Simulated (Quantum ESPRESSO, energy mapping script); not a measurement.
# CrPdO2: J from the energies of magnetic orders, part 2 of 2

Wanted: the magnetic order of CrPdO2, its couplings and an estimate of its ordering temperature, by PBE+U (4 eV), QE, GBRV.

PBE with U = 4 eV on Cr d, ortho-atomic projectors; plane waves, U on orthogonalised atomic orbitals unless named otherwise, collinear spin, no spin–orbit coupling.

So far. Step 4 (Parallel start in cell B (8 atoms)): The run ends ferromagnetic. For each magnetic atom its energy differs from the parallel run of the first cell by 0.03 meV, an error that one common reference would have brought in. Step 5 (Order 4: compensated +−, cell B of 8 atoms): The run ends antiferromagnetic, 6.75 meV a magnetic atom below the parallel order of its cell (energies taken at zero occupation width, not the printed F).

## 6. Parallel start in cell C (8 atoms)

Level of this step: PBE with U = 4 eV on Cr d, ortho-atomic projectors, GBRV potentials (Quantum ESPRESSO).

The parallel order again, as the reference for this cell.

This run holds the same structure in another cell (b 5.099 → 2.944 Å, c 6.255 → 12.158 Å, α 97.8 → 83.0°, β 103.6 → 83.0°, γ 90.0 → 60.0°).

File pw.in:

```
&control
  calculation = 'scf'
  prefix = 'pw'
  outdir = './tmp/'
  pseudo_dir = './pseudo/'
  verbosity = 'low'
/
&system
  ibrav = 0
  nat = 8
  ntyp = 3
  ecutwfc = 45
  ecutrho = 360
  nbnd = 64
  occupations = 'smearing'
  smearing = 'fd'
  degauss = 0.00367493
  nspin = 2
  starting_magnetization(1) = 0.2143
/
&electrons
  conv_thr = 2.0e-08
  electron_maxstep = 120
  mixing_beta = 0.3
  mixing_mode = 'plain'
/
ATOMIC_SPECIES
  Cr 51.9961 Cr.upf
  Pd 106.4200 Pd.upf
  O 15.9990 O.upf
CELL_PARAMETERS angstrom
  1.47205629 -2.54967629 0.00000000
  2.94411258 0.00000000 0.00000000
  1.47205629 -0.84989210 12.03879528
ATOMIC_POSITIONS crystal
  Cr 0.75000000 0.75000000 0.75000000
  Cr 0.25000000 0.25000000 0.25000000
  Pd 0.00000000 0.00000000 0.00000000
  Pd 0.50000000 0.50000000 0.50000000
  O 0.55566295 0.55566295 0.33301114
  O 0.05566296 0.05566296 0.83301114
  O 0.94433705 0.94433705 0.16698886
  O 0.44433704 0.44433704 0.66698886
K_POINTS automatic
  12 12 12 0 0 0
HUBBARD {ortho-atomic}
U Cr-3d 4
```

Started as:

```
> OMP_NUM_THREADS=1 mpirun -n 8 pw.x -nk 8 -in pw.in > pw.out
```

The log of the run:

```text
[banner, memory and clock lines left out]
Program PWSCF v.7.5 starts
[...]
unit-cell volume          =     609.8445 (a.u.)^3
     number of atoms/cell      =            8
[...]
number of electrons       =        84.00
     number of Kohn-Sham states=           64
     kinetic-energy cutoff     =      45.0000  Ry
     charge density cutoff     =     360.0000  Ry
[...]
The total energy is F=E-TS. E is the sum of the following terms:
     one-electron contribution =    -319.06436964 Ry
     hartree contribution      =     212.09468900 Ry
     xc contribution           =    -137.18060833 Ry
     ewald contribution        =    -633.62375604 Ry
     Hubbard energy            =       0.27605072 Ry
     total magnetization       =     5.79 Bohr mag/cell
     absolute magnetization    =     6.43 Bohr mag/cell
     convergence has been achieved in  20 iterations
[key lines of the parts left out:]
!    total energy              =    -877.49902706 Ry
the Fermi energy is    13.3088 ev
```

It took 4.9 min on 8 MPI ranks of Arm Neoverse V2, shared host; peak memory 2.4 GiB.

The run ends ferromagnetic. For each magnetic atom its energy differs from the parallel run of the first cell by -0.12 meV, an error that one common reference would have brought in.

## 7. Order 6: compensated +−, cell C of 8 atoms

This order reverses 0 of the 6 neighbours at 2.94 Å and 6 of the 6 neighbours at 6.25 Å, counted for an average magnetic atom.

Edit pw.in of step 6 so:

```diff
@@ -10,6 +10,6 @@
   nat = 8
-  ntyp = 3
+  ntyp = 4
   ecutwfc = 45
   ecutrho = 360
-  nbnd = 64
+  nbnd = 61
   occupations = 'smearing'
@@ -19,2 +19,3 @@
   starting_magnetization(1) = 0.2143
+  starting_magnetization(2) = -0.2143
 /
@@ -27,3 +28,4 @@
 ATOMIC_SPECIES
-  Cr 51.9961 Cr.upf
+  Cr1 51.9961 Cr.upf
+  Cr2 51.9961 Cr.upf
   Pd 106.4200 Pd.upf
@@ -35,4 +37,4 @@
 ATOMIC_POSITIONS crystal
-  Cr 0.75000000 0.75000000 0.75000000
-  Cr 0.25000000 0.25000000 0.25000000
+  Cr1 0.75000000 0.75000000 0.75000000
+  Cr2 0.25000000 0.25000000 0.25000000
   Pd 0.00000000 0.00000000 0.00000000
@@ -46,2 +48,3 @@
 HUBBARD {ortho-atomic}
-U Cr-3d 4
+U Cr1-3d 4
+U Cr2-3d 4
```

The log of the run:

```text
[banner, memory and clock lines left out]
Program PWSCF v.7.5 starts
[...]
unit-cell volume          =     609.8445 (a.u.)^3
     number of atoms/cell      =            8
[...]
number of electrons       =        84.00
     number of Kohn-Sham states=           61
     kinetic-energy cutoff     =      45.0000  Ry
     charge density cutoff     =     360.0000  Ry
[...]
The total energy is F=E-TS. E is the sum of the following terms:
     one-electron contribution =    -319.05736383 Ry
     hartree contribution      =     212.08680696 Ry
     xc contribution           =    -137.17920028 Ry
     ewald contribution        =    -633.62375604 Ry
     Hubbard energy            =       0.27611093 Ry
     total magnetization       =    -0.00 Bohr mag/cell
     absolute magnetization    =     6.32 Bohr mag/cell
     convergence has been achieved in  21 iterations
[key lines of the parts left out:]
!    total energy              =    -877.49868218 Ry
the Fermi energy is    13.3085 ev
```

Wall time 4.9 min (8 MPI ranks); peak memory 2.4 GiB; 39 min of CPU time.

The run ends antiferromagnetic, 3.19 meV a magnetic atom above the parallel order of its cell (energies taken at zero occupation width, not the printed F).

## 8. From energies to couplings

Each energy difference is a sum of couplings weighted by the pairs that the order reverses. A few near shells are fitted to the differences by least squares. Energies are those extrapolated to zero occupation width, not the free energies F.

The orders side by side; each is measured from the parallel order in the same cell and on the same mesh:

```csv
order,atoms,energy (meV a magnetic atom),moments (μB),moments kept as typed,"opposed neighbours at 2.94, 6.25 Å"
parallel in cell A,8,0.00,2.48,yes,"0, 0"
compensated +− in cell A,8,-5.60,2.46,yes,"4, 4"
parallel in cell B,8,0.00,2.48,yes,"0, 0"
compensated +− in cell B,8,-6.75,2.46,yes,"4, 2"
parallel in cell C,8,0.00,2.48,yes,"0, 0"
compensated +− in cell C,8,3.19,2.48,yes,"0, 6"
```

Fitted to E = −Σ J e·e over ordered pairs of unit vectors (J > 0 favours parallel moments):

```csv
pair,distance (Å),neighbours,J (meV)
Cr–Cr,2.94,6,-0.972
Cr–Cr,6.25,6,0.267
```

These orders cannot tell some unfitted shells from fitted ones: the value at 2.94 Å holds J(2.94) + J(5.10) + 2 J(7.79) and the value at 6.25 Å holds J(6.25) + 2 J(7.51); other unfitted shells add to the values wholly or in part. No temperature is drawn.

Adding the shell at 6.91 Å gives -0.97, 0.27 and -0.0055 meV, an exact solve that tests nothing.

The script's first fit took in one more shell; these couplings were computed anew from the same energies.

## 9. What came out

```
lowest order tried                                              : compensated +− in cell B
largest fitted value (a combination of shells), Cr–Cr at 2.94 Å : -0.972 meV
```

What this shows: Of the orders tried, CrPdO2 prefers the order “compensated +− in cell B” under PBE+U (4 eV), QE, GBRV, with 4 of 6 neighbours at 2.94 Å and 2 of 6 neighbours at 6.25 Å opposed. Orders that were not tried, spirals among them, may lie lower. The largest fitted value is -0.97 meV, at 2.94 Å. It is a combination of shells that these orders cannot split, so neither its size nor its sign can be laid on that pair alone. The orders also reverse pairs at 5.10 and 6.91 Å, which are not fitted, so the fitted values hold their part too. No fitted order reverses the pairs at 5.89 Å, so their coupling is unknown and is set to zero in the model. With 3 differences for 2 couplings the fit misses by 0.041 meV at most, a small part of the spread. Taking in the shell at 6.91 Å as well gives -0.97, 0.27 and -0.0055 meV. The shorter fit, which has an equation to spare, is the one used. In the fitted orders moments change by up to 1.2 % against the parallel run of the same cell, so their size stays put. Every order is gapless on its mesh at this level. In a metal exchange reaches farther, and a short model of fixed moments is less apt; where the compound is in fact an insulator, these couplings come from a wrongly metallic state. With a near shell that the orders cannot separate, no temperature is given.

[Logs and program files are shortened in this print: banners, set-up blocks, solver, clock and traceback lines can be left out without a mark of their own.]

[Logs are printed without paths, hosts, clocks, repeated set-up lines and the standing remarks that a program may print on its own settings, such as how far it seeks lower states.]

[Hosts, paths, dates, database ids (printed as entryN), source tags and the programs' standing remarks are cut or masked in the printed files.]

[Where a cell is said to come from a database of computed structures, the database is the Materials Project.]
